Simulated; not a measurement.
## Rb2CoAgF6 (Fm-3m): G0W0 on DFT+U starts

Aim: G0W0 for Rb2CoAgF6 (Fm-3m) as the U on Co d of the start is raised.

Method: G0W0 on a series of starts, plane waves, PAW.

In doubt: one-shot GW on d or f shells is unsure, so the values of those runs are not to be relied on.

## Step 1: Set-up

It takes space group Fm-3m (No. 225, cubic). Conventional cell: a = 8.604 Å, b = 8.604 Å, c = 8.604 Å, α = 90.00°, β = 90.00°, γ = 90.00°. Nearest to Rb lie 12 F at 3.05 Å. Co has 6 F at 1.90 Å nearest. Nearest to Ag lie 6 F at 2.41 Å. Nearest to F lie 1 Co at 1.90 Å and 1 Ag at 2.41 Å and 4 Rb at 3.05 Å. Farther neighbours and most contacts between anions are not listed.

The cell and positions are those that the Materials Project relaxed with its own functionals (PBE, PBE+U or r2SCAN), kept fixed.

## Step 2: Start PBE

Now the one-shot GW correction: screening in the RPA, then the self-energy of the levels asked for. This step takes PAW set soft_1 files.

This step: G0W0 on PBE, plane waves, PAW; PAW set soft_1.

input.yaml

```yaml
crystal:
  lattice:
    - [0.0, 4.3018226235, 4.3018226235]
    - [4.3018226235, 0.0, 4.3018226235]
    - [4.3018226235, 4.3018226235, 0.0]
  atoms:
    - { symbol: Rb, position: [0.25, 0.25, 0.25] }
    - { symbol: Rb, position: [0.75, 0.75, 0.75] }
    - { symbol: Co, position: [0.0, 0.0, 0.0] }
    - { symbol: Ag, position: [0.5, 0.5, 0.5] }
    - { symbol: F, position: [0.220346, 0.220346, 0.779654] }
    - { symbol: F, position: [0.220346, 0.779654, 0.779654] }
    - { symbol: F, position: [0.779654, 0.779654, 0.220346] }
    - { symbol: F, position: [0.220346, 0.779654, 0.220346] }
    - { symbol: F, position: [0.779654, 0.220346, 0.779654] }
    - { symbol: F, position: [0.779654, 0.220346, 0.220346] }
kpoints:
  mp_grid: { grid: [2, 2, 2] }
hamiltonian:
  xc: pbe
  pseudopotentials: { kind: paw, paw: { folder: soft_1 } }
scf:
  occupations: { method: fixed }
gw:
  n_empty_bands: 664
  ecut_chi: 150.0
  qp_bands: [v3, c3]
  qp_kpoints: band_edges
  screening: { model: contour_deformation }
```

Started as:

```sh
> dft run input.yaml --threads 2 --pin off --max-ram 92160MiB --backend cuda --events-out ev --progress --plain --runs-dir out --devices 1 --max-vram 13GiB
```

Numbers of over 12 decimals in the logs are rounded to 6 here.

What it wrote:

```text
GPUs: using 1 of 1 available (devices: 1).
Engine: dft, x86_64-unknown-linux-gnu
Pseudopotentials: kind: paw
Pseudopotential: Rb, paw, valence charge 9, recommended cutoff 420 eV (normal), soft_1/Rb.paw
Pseudopotential: Co, paw, valence charge 17, recommended cutoff 420 eV (normal), soft_1/Co.paw
Pseudopotential: Ag, paw, valence charge 19, recommended cutoff 420 eV (normal), soft_1/Ag.paw
Pseudopotential: F, paw, valence charge 7, recommended cutoff 420 eV (normal), soft_1/F.paw
Functional definition: PBE
  parameter kappa = 0.804
  parameter beta = 0.066725
  exchange = pbe_x(kappa = kappa, mu = beta*pi^2/3)
  correlation = pbe_c(beta = beta)
device memory: the entry about to start is reckoned to put 2.7 GiB on a device that reports 70.7 GiB free (of which the cap on the GPU budget leaves the run 13.0 GiB)
GPU FFT provider: cuFFT
GPU libraries: cuBLAS 13.8.2, cuFFT 12.4.0, cuSOLVER 12.3.4
Crystal: 10 atoms, lattice volume = 159.216 Å³
Basis set: ecut = 420 eV, 3119 PW (Γ)
Bands: 58, of which v1, the nominal top of the filled ones, is band 48 counted from 1 (47 counted from 0)
Symmetry: 48 space group operations
Space group: Fm-3m (ITA 225), of the structure as read, at distance tolerance 5.4e-5 Å
k-points: 3 of 8
Non-local potential: Rb, projectors of the file, l = 0: 3, l = 1: 2, l = 2: 2
Non-local potential: Co, projectors of the file, l = 0: 3, l = 1: 2, l = 2: 3, l = 3: 1
Non-local potential: Ag, projectors of the file, l = 0: 3, l = 1: 2, l = 2: 2, l = 3: 1
Non-local potential: F, projectors of the file, l = 0: 2, l = 1: 2, l = 2: 1
PAW form: soft (Blöchl's): semilocal exchange-correlation on the pseudo side does not see the compensation charge
PAW one-centre angular grid: Rb, 110 points (default); XC on 64 Gauss nodes
PAW one-centre angular grid: Co, 590 points (default); XC on 64 Gauss nodes
PAW one-centre angular grid: Ag, 590 points (default); XC on 64 Gauss nodes
PAW one-centre angular grid: F, 110 points (default); XC on 64 Gauss nodes
Initial density: superposition of atomic densities (chi_scale 0.1, normalization cell, long waves kept (reshape's long-wave potential 0.02 eV rms))
Initial wavefunctions: pseudopotential atomic-orbital guess
GPU buffer pool allocated for 91125 grid points (all kernels)
GPU transforms: local potential and band sums: pruned to the plane-wave sphere, on 45×45×45
Functional: x = pbe(κ = 0.804, μ = 0.219515), c = pbe(β = 0.066725)
SCF iter   1: F=—  HF=-24130.867807 eV  |F-HF|=—  |Δ(HF+E_count)|=         —  Δρ=3.54e-1  dr2=1.62e2  ethr=3.10e-3  ⟨swp⟩=5.0  Hψ=548  notcnv=0  defer=24
preconditioner: auto → Resta (q_TF=auto, 2.508 Å⁻¹)  ε∞=4.9  [insulator: Δε(μ)=0.181 eV  Ē_g=12.951 eV  n_scr=50 (ndim 8)  ℏωp=25.7 eV  f_vac=0.025  ε∞_Penn≈4.9]
SCF iter   2: F=—  HF=-24151.567013 eV  |F-HF|=—  |Δ(HF+E_count)|=    2.07e1  Δρ=6.10e-1  dr2=5.75e2  ethr=3.10e-3  ⟨swp⟩=5.3  Hψ=536  notcnv=0  defer=22  recentre
SCF iter   3: F=—  HF=-24107.921275 eV  |F-HF|=—  |Δ(HF+E_count)|=    4.36e1  Δρ=8.46e-2  dr2=1.00e1  ethr=3.10e-3  ⟨swp⟩=3.0  Hψ=509  notcnv=0  defer=21
SCF iter   4: F=—  HF=-24106.346589 eV  |F-HF|=—  |Δ(HF+E_count)|=    1.57e0  Δρ=3.67e-2  dr2=1.66e0  ethr=3.10e-3  ⟨swp⟩=2.0  Hψ=231  notcnv=0  defer=24
SCF iter   5: F=—  HF=-24106.062383 eV  |F-HF|=—  |Δ(HF+E_count)|=   2.84e-1  Δρ=2.02e-2  dr2=4.44e-1  ethr=1.73e-3  ⟨swp⟩=2.0  Hψ=303  notcnv=0  defer=24
SCF iter   6: F=—  HF=-24106.048776 eV  |F-HF|=—  |Δ(HF+E_count)|=   1.36e-2  Δρ=8.38e-3  dr2=1.01e-1  ethr=4.62e-4  ⟨swp⟩=2.0  Hψ=216  notcnv=0  defer=24
SCF iter   7: F=—  HF=-24106.043858 eV  |F-HF|=—  |Δ(HF+E_count)|=   4.92e-3  Δρ=2.81e-3  dr2=1.66e-2  ethr=1.05e-4  ⟨swp⟩=2.0  Hψ=182  notcnv=0  defer=24
SCF iter   8: F=—  HF=-24106.042316 eV  |F-HF|=—  |Δ(HF+E_count)|=   1.54e-3  Δρ=1.08e-3  dr2=2.01e-3  ethr=1.73e-5  ⟨swp⟩=2.0  Hψ=181  notcnv=0  defer=24
[...]
SCF iter  14: F=-24106.041624 eV  HF=-24106.041624 eV  |F-HF|=3.03e-9  |Δ(HF+E_count)|=   7.98e-8  Δρ=2.45e-6  dr2=8.46e-9  ethr=1.04e-10  ⟨swp⟩=10.3  Hψ=607  notcnv=0
SCF 1 converged in 14 iterations: F = -24106.041624 eV  dr2 = 8.46e-9
[...]
device memory: the entry about to start is reckoned to put 3.4 GiB on a device that reports 67.1 GiB free (of which the cap on the GPU budget leaves the run 13.0 GiB)
NSCF: frozen V_eff on 3 k-points
[...]
device memory: the entry about to start is reckoned to put 4.0 GiB on a device that reports 67.0 GiB free (of which the cap on the GPU budget leaves the run 13.0 GiB)
NSCF: frozen V_eff on 3 k-points
G₀W₀ screening: q 1/3
[... further progress lines ...]
device memory: the entry about to start is reckoned to put 1.2 GiB on a device that reports 56.2 GiB free (of which the cap on the GPU budget leaves the run 13.0 GiB)
NSCF: frozen V_eff on 1 k-points
device memory: the entry about to start is reckoned to put 1.2 GiB on a device that reports 56.1 GiB free (of which the cap on the GPU budget leaves the run 13.0 GiB)
NSCF: frozen V_eff on 1 k-points
SCF converged after 14 iterations
Free energy (F): -24106.041624 eV
Harris-Foulkes:  -24106.041624 eV  (|F-HF|=3.03e-9)
Internal energy: -24106.041624 eV  (E = F + TS)
E sigma→0 (E₀):  -24106.041624 eV
Fermi energy:    5.563018 eV
--- Per-component energies (eV) ---
  E_band       = -1129.693593
  E_kinetic    = 2303.479517
  E_local      = -12587.443969  (includes V_loc(G=0)·N_el)
  E_nonlocal   = 1366.180661
  E_hartree    = 5262.340224
  E_xc         = -959.029326
  E_vxc        = -1167.430552  (∫ρ·V_xc dr)
  E_paw        = -12000.646104  (= ΣΔE_a)
  E_vpaw       = -1569.162536  (= ΣTr[D̂ρ^β])
  E_aug_tail   = 0.004491  (compensation charges beyond the density's cutoff)
  E_ewald      = -7490.927116
  E_smearing   = -0.000000  (= −TS)
  E_closure    = -0.000000  (closes the sum)
  Σ components = -24106.041624   (vs F -24106.041624, Δ=0.00e0)
--- Band table (eV) ---
  k-point 0: bands = [... 44 lower, 4.1861, 5.5630, 5.5630, 5.5630, 7.4318, 7.4318, 8.5140, 12.5523, ... 6 higher]
  k-point 1: bands = [... 44 lower, 4.7371, 5.4752, 5.5152, 5.5152, 7.0064, 7.0064, 9.7275, 11.8955, ... 6 higher]
  k-point 2: bands = [... 44 lower, 4.3494, 5.5198, 5.5548, 5.5548, 6.5021, 7.4335, 10.4134, 11.9846, ... 6 higher]
--- G₀W₀: contour deformation, 7 samples at zero and on the imaginary axis and 1 off it, 8 q-points, 664 empty bands' worth ---
  eigenvalues of the whole cell's RPA ε∞ on this k-mesh (on a slab, of 1 + 4πα/V) = 4.0579, 4.0579, 4.0579; static W/v taken at q = 0 is 0.246430
  gw.qp_kpoints: band_edges: 3 of 3 stored k-points solved, in 1 pass; an edge of the gap read off the rows below is read off those points alone
  `?` marks the rows in doubt; gw_qp.tsv's column doubts and the gw_qp event give each row's grounds
    ik  band        ε_KS         Σx   Σc(E_QP)       V_xc       Z   E_QP_lin       E_QP  E_QP is
     0    46      5.5630   -41.9496     8.7211   -32.8610  0.5875     5.1839     5.1956  root ?
     0    47      5.5630   -41.9496     8.7211   -32.8610  0.5875     5.1839     5.1956  root ?
     0    48      5.5630   -41.9496     8.7211   -32.8610  0.5875     5.1839     5.1956  root ?
     0    49      7.4318   -25.4265    -6.3315   -32.8875  0.5936     8.7146     8.5613  root ?
     0    50      7.4318   -25.4265    -6.3315   -32.8875  0.5936     8.7146     8.5613  root ?
     0    51      8.5140    -7.7887    -4.3563   -12.7086  0.7549     9.0952     9.0777  root
     1    46      5.4752   -42.0018     8.8865   -32.7985  0.5770     5.1490     5.1583  root ?
     1    47      5.5152   -42.0658     8.8634   -32.8721  0.5806     5.1752     5.1850  root ?
     1    48      5.5152   -42.0658     8.8634   -32.8721  0.5806     5.1752     5.1850  root ?
     1    49      7.0064   -23.9108    -7.1125   -32.3182  0.6079     8.4643     8.3013  root ?
     1    50      7.0064   -23.9108    -7.1125   -32.3182  0.6079     8.4643     8.3013  root ?
     1    51      9.7275    -9.6406    -4.4862   -14.8331  0.8078    10.5131    10.4338  root
     2    46      5.5198   -41.9318     8.7559   -32.8234  0.5835     5.1561     5.1673  root ?
     2    47      5.5548   -42.2247     8.8762   -33.0115  0.5831     5.2078     5.2178  root ?
     2    48      5.5548   -42.2247     8.8762   -33.0115  0.5831     5.2078     5.2178  root ?
     2    49      6.5021   -21.3892    -6.7334   -29.4154  0.6416     7.9137     7.7950  root ?
     2    50      7.4335   -25.4266    -6.3475   -32.9034  0.5930     8.7188     8.5628  root ?
     2    51     10.4134   -12.2434    -5.1421   -18.3580  1.9532    13.0797    11.3859  root ?
```

The job ended after 17 s (1 × NVIDIA H100 80GB HBM3 (shared by 6 runs) with 2 threads of AMD EPYC 7R13 (Zen 3), shared host; peak memory 1.4 GiB).

In the SCF lines HF is the Harris–Foulkes energy and dr2 the Hartree energy of the density residual, in eV; the loop may stop once dr2 is under the threshold and the program's other checks hold. Hψ counts applications of the Hamiltonian.

This step gave:

| Item | Value |
| --- | --- |
| bands summed | 712 |
| RPA ε∞ on this mesh (eigenvalues) | 4.058, 4.058, 4.058 |
| plane waves in the screening matrix | 645 |
| q-points in the mesh | 8 |
| G0W0 gap on the mesh | 2.577 eV |
| k of the valence top | 0, -0.5, -0.5 |
| k of the conduction bottom | 0, -0.5, -0.5 |
| starting gap on the mesh | 0.9391 eV |
| Z at the valence top | 0.5831 |
| Z at the conduction bottom | 0.6416 |
| least direct G0W0 gap on the computed points | 2.577 eV |

The gap on the mesh goes from 0.94 eV to 2.58 eV, a correction of +1.64 eV. The program marks an edge row as in doubt. Between the two edge states, bare exchange in place of the xc potential would open the gap by 17.24 eV, and correlation takes back 15.61 eV.

## Step 3: Start PBE+U(Co-d,3)

A Hubbard term shifts the chosen shell in the start, and with it the screening and the orbitals.

This step: G0W0 on PBE+U, plane waves, PAW; PAW set soft_1.

input.yaml, as its differences from that of step 2:

```diff
@@ -20,2 +20,5 @@
   xc: pbe
+  hubbard:
+    projectors: ortho-atomic
+    sites: [{ species: Co, l: d, u_eff: 3.0 }]
   pseudopotentials: { kind: paw, paw: { folder: soft_1 } }
```

What it wrote:

```text
GPUs: using 1 of 1 available (devices: 1).
[...]
GPU FFT provider: cuFFT
GPU libraries: cuBLAS 13.8.2, cuFFT 12.4.0, cuSOLVER 12.3.4
Crystal: 10 atoms, lattice volume = 159.216 Å³
Basis set: ecut = 420 eV, 3119 PW (Γ)
Bands: 58, of which v1, the nominal top of the filled ones, is band 48 counted from 1 (47 counted from 0)
Symmetry: 48 space group operations
[...]
k-points: 3 of 8
[...]
GPU buffer pool allocated for 91125 grid points (all kernels)
[...]
SCF iter   1: F=—  HF=-24129.318119 eV  |F-HF|=—  |Δ(HF+E_count)|=         —  Δρ=3.59e-1  dr2=1.67e2  ethr=3.10e-3  ⟨swp⟩=5.0  Hψ=548  notcnv=0  defer=24
[...]
SCF iter  14: F=-24104.757042 eV  HF=-24104.757042 eV  |F-HF|=2.72e-8  |Δ(HF+E_count)|=   1.22e-7  Δρ=7.82e-6  dr2=7.04e-8  ethr=1.04e-10  ⟨swp⟩=10.7  Hψ=787  notcnv=0
SCF 1 converged in 14 iterations: F = -24104.757042 eV  dr2 = 7.04e-8
[...]
1    46      4.1180   -40.3112     7.9766   -32.2940  0.6235     4.0774     4.0775  root
     1    47      4.7919   -35.5015     5.4718   -29.1210  0.6605     3.8199     3.8832  root
     1    48      4.7919   -35.5015     5.4718   -29.1210  0.6605     3.8199     3.8832  root
     1    49      7.1592   -23.7107    -7.1285   -31.9939  0.6180     8.4281     8.3138  root ?
     1    50      7.1592   -23.7107    -7.1285   -31.9939  0.6180     8.4281     8.3138  root ?
     1    51      9.7586    -9.6236    -4.4251   -14.8080  0.8832    10.6311    10.5179  root ?
     2    46      4.2821   -34.9466     4.6523   -29.5854  0.6210     3.5219     3.5733  root
     2    47      4.3622   -38.5358     7.0374   -30.9966  0.6407     3.8439     3.8604  root
     2    48      4.4124   -35.3538     5.5280   -28.9919  0.6285     3.5055     3.5784  root
     2    49      6.6550   -21.1406    -6.7576   -29.0318  0.6525     7.8723     7.7887  root
     2    50      7.5638   -25.1958    -6.4007   -32.6357  0.6044     8.7149     8.6029  root ?
     2    51     10.4513   -12.2838    -5.0662   -18.3870  0.8633    11.1986    11.4883  root ?
[key lines of the parts left out:]
SCF converged after 14 iterations
Free energy (F): -24104.757042 eV
Fermi energy:    4.791862 eV
```

It took 18 s on 1 × NVIDIA H100 80GB HBM3 (shared by 6 runs) with 2 threads; peak memory 1.5 GiB; 23 s of CPU time.

This step gave:

```
bands summed                                 : 712
RPA ε∞ on this mesh (eigenvalues)            : 3.810, 3.810, 3.810
plane waves in the screening matrix          : 645
q-points in the mesh                         : 8
G0W0 gap on the mesh                         : 3.711 eV
k of the valence top                         : 0, 0, -0.5
k of the conduction bottom                   : 0, -0.5, -0.5
starting gap on the mesh                     : 1.863 eV
Z at the valence top                         : 0.6235
Z at the conduction bottom                   : 0.6525
least direct G0W0 gap on the computed points : 3.928 eV
```

Against the run with 2×2×2 mesh, 664 empty bands, screening to 150 eV, PAW set soft_1 files on PBE, the gap moves by +1.13 eV, while the start moved by +0.92 eV.

## Step 4: Start PBE+U(Co-d,5)

input.yaml, as its differences from that of step 3:

```diff
@@ -22,3 +22,3 @@
     projectors: ortho-atomic
-    sites: [{ species: Co, l: d, u_eff: 3.0 }]
+    sites: [{ species: Co, l: d, u_eff: 5.0 }]
   pseudopotentials: { kind: paw, paw: { folder: soft_1 } }
```

What it wrote:

```text
GPUs: using 1 of 1 available (devices: 1).
[...]
GPU FFT provider: cuFFT
GPU libraries: cuBLAS 13.8.2, cuFFT 12.4.0, cuSOLVER 12.3.4
Crystal: 10 atoms, lattice volume = 159.216 Å³
Basis set: ecut = 420 eV, 3119 PW (Γ)
Bands: 58, of which v1, the nominal top of the filled ones, is band 48 counted from 1 (47 counted from 0)
Symmetry: 48 space group operations
[...]
k-points: 3 of 8
[...]
2    47      4.3490   -34.9787     4.6702   -29.5048  0.6319     3.4825     3.5455  root
     2    48      4.4575   -35.3815     5.5127   -28.9748  0.6376     3.4819     3.5637  root
     2    49      6.7687   -20.9597    -6.7723   -28.7305  0.6563     7.8261     7.7671  root
     2    50      7.6607   -25.0251    -6.4546   -32.4177  0.6083     8.6860     8.5987  root
     2    51     10.4784   -12.3145    -5.0134   -18.4080  0.5370    10.9949    11.5584  root ?
[key lines of the parts left out:]
SCF converged after 14 iterations
Free energy (F): -24103.924372 eV
Fermi energy:    4.831250 eV
```

Run time: 17 s. Hardware: 1 × NVIDIA H100 80GB HBM3 (shared by 6 runs) with 2 threads; peak memory 1.4 GiB; 20 s of CPU time.

Numbers from this step:

```
bands summed                                 : 712
RPA ε∞ on this mesh (eigenvalues)            : 3.647, 3.647, 3.647
plane waves in the screening matrix          : 645
G0W0 gap on the mesh                         : 3.895 eV
k of the valence top                         : 0, 0, -0.5
k of the conduction bottom                   : 0, -0.5, -0.5
starting gap on the mesh                     : 1.937 eV
least direct G0W0 gap on the computed points : 4.203 eV
```

Against the run with 2×2×2 mesh, 664 empty bands, screening to 150 eV, PAW set soft_1 files on PBE+U(Co-d,3), the gap moves by +0.18 eV, while the start moved by +0.07 eV.

## Step 5: Start PBE+U(Co-d,8)

input.yaml, as its differences from that of step 4:

```diff
@@ -22,3 +22,3 @@
     projectors: ortho-atomic
-    sites: [{ species: Co, l: d, u_eff: 5.0 }]
+    sites: [{ species: Co, l: d, u_eff: 8.0 }]
   pseudopotentials: { kind: paw, paw: { folder: soft_1 } }
```

What it wrote:

```text
GPUs: using 1 of 1 available (devices: 1).
[...]
GPU FFT provider: cuFFT
GPU libraries: cuBLAS 13.8.2, cuFFT 12.4.0, cuSOLVER 12.3.4
Crystal: 10 atoms, lattice volume = 159.216 Å³
Basis set: ecut = 420 eV, 3119 PW (Γ)
Bands: 58, of which v1, the nominal top of the filled ones, is band 48 counted from 1 (47 counted from 0)
Symmetry: 48 space group operations
[...]
k-points: 3 of 8
[...]
2    47      4.4581   -35.0375     4.7004   -29.3783  0.6494     3.4165     3.4992  root
     2    48      4.5306   -35.4233     5.4786   -28.9481  0.6530     3.4393     3.5340  root
     2    49      6.9620   -20.6538    -6.7908   -28.1911  0.6622     7.7367     7.7085  root
     2    50      7.8267   -24.7345    -6.5329   -32.0165  0.6144     8.6207     8.5757  root
     2    51     10.5226   -12.3717    -4.9127   -18.4471  0.7162    11.2103    11.6853  root ?
[key lines of the parts left out:]
SCF converged after 15 iterations
Free energy (F): -24102.714881 eV
Fermi energy:    4.895388 eV
```

Run time: 14 s. Hardware: 1 × NVIDIA H100 80GB HBM3 (shared by 6 runs) with 2 threads; peak memory 1.4 GiB; 17 s of CPU time.

Numbers from this step:

- bands summed: 712
- RPA ε∞ on this mesh (eigenvalues): 3.410, 3.410, 3.410
- plane waves in the screening matrix: 645
- G0W0 gap on the mesh: 3.858 eV
- k of the valence top: 0, 0, -0.5
- k of the conduction bottom: 0, -0.5, -0.5
- starting gap on the mesh: 2.067 eV
- least direct G0W0 gap on the computed points: 4.174 eV

Against the run with 2×2×2 mesh, 664 empty bands, screening to 150 eV, PAW set soft_1 files on PBE+U(Co-d,5), the gap moves by −0.04 eV, while the start moved by +0.13 eV.

## Step 6: The series

All with 2×2×2 mesh, 664 empty bands, screening to 150 eV, PAW set soft_1 files. Times are wall times on 1 × NVIDIA H100 80GB HBM3 (shared by 6 runs) with 2 threads of AMD EPYC 7R13 (Zen 3), shared host, good to a factor of about two.

```tsv
U on Co d (eV)	starting gap (eV)	G0W0 gap (eV)	shift (eV)	mean RPA ε∞	time
0	0.94	2.58	+1.64	4.06	17 s
3	1.86	3.71	+1.85	3.81	18 s
5	1.94	3.89	+1.96	3.65	17 s
8	2.07	3.86	+1.79	3.41	14 s
```

## Step 7: Results

* PBE: start 0.94 eV, G0W0 2.58 eV
* PBE+U(Co-d,3): start 1.86 eV, G0W0 3.71 eV
* PBE+U(Co-d,5): start 1.94 eV, G0W0 3.89 eV
* PBE+U(Co-d,8): start 2.07 eV, G0W0 3.86 eV
* known limits: not at the basis limit; no spin polarisation; d shell near the gap, gap tends to lie low; d states lean on the start; no spin-orbit coupling; coarse k mesh

**Reading.** From 0 to 8 eV the starting gap changes by +1.13 eV and the G0W0 gap by +1.28 eV, while the mean ε∞ goes from 4.06 to 3.41. The correction stays positive over the whole series, so no start here reproduces itself. Bands and cutoff are finite, so the gap is not at the basis limit. The miss can reach some tenths of an eV and take either sign; the mesh is an error of its own. The 2×2×2 mesh is coarse for this cell (its supercell is 12 Å along the shortest edge). The RPA ε∞ on it, from the PBE start, is 4.06; such meshes misread the long-range screening, most where the gap is narrow. The runs have no spin polarisation. For a closed low-spin shell that is the natural state; where a d or f shell is open it is a constraint, and the gap is then not the crystal's own. A d shell, filled or nearly so, lies near the gap. One-shot GW converges very slowly in bands there, not always from below, and on a semilocal start the gap tends to come out low; starts rich in exact exchange can overshoot instead. With d states at the gap, one-shot GW leans hard on its start. The many-body steps are scalar-relativistic: spin-orbit coupling is not in them. The program marks a band-edge row as in doubt, so the gap is less sure than its digits.

[Paths, hosts, dates, memory and timing lines, banners, echoed tables and standing remarks are left out of the program output.]

[Logs are printed without paths, hosts, clocks, repeated set-up lines and the standing remarks that a program may print on its own settings, such as how far it seeks lower states.]

[Runs of the session that timed out or met a known fault of the program may be left out.]

[Cells called generated may have been cut or substituted from an entry of the Crystallography Open Database or the Materials Project.]

[Hosts, paths, dates, database ids (printed as entryN), source tags and the programs' standing remarks are cut or masked in the printed files.]
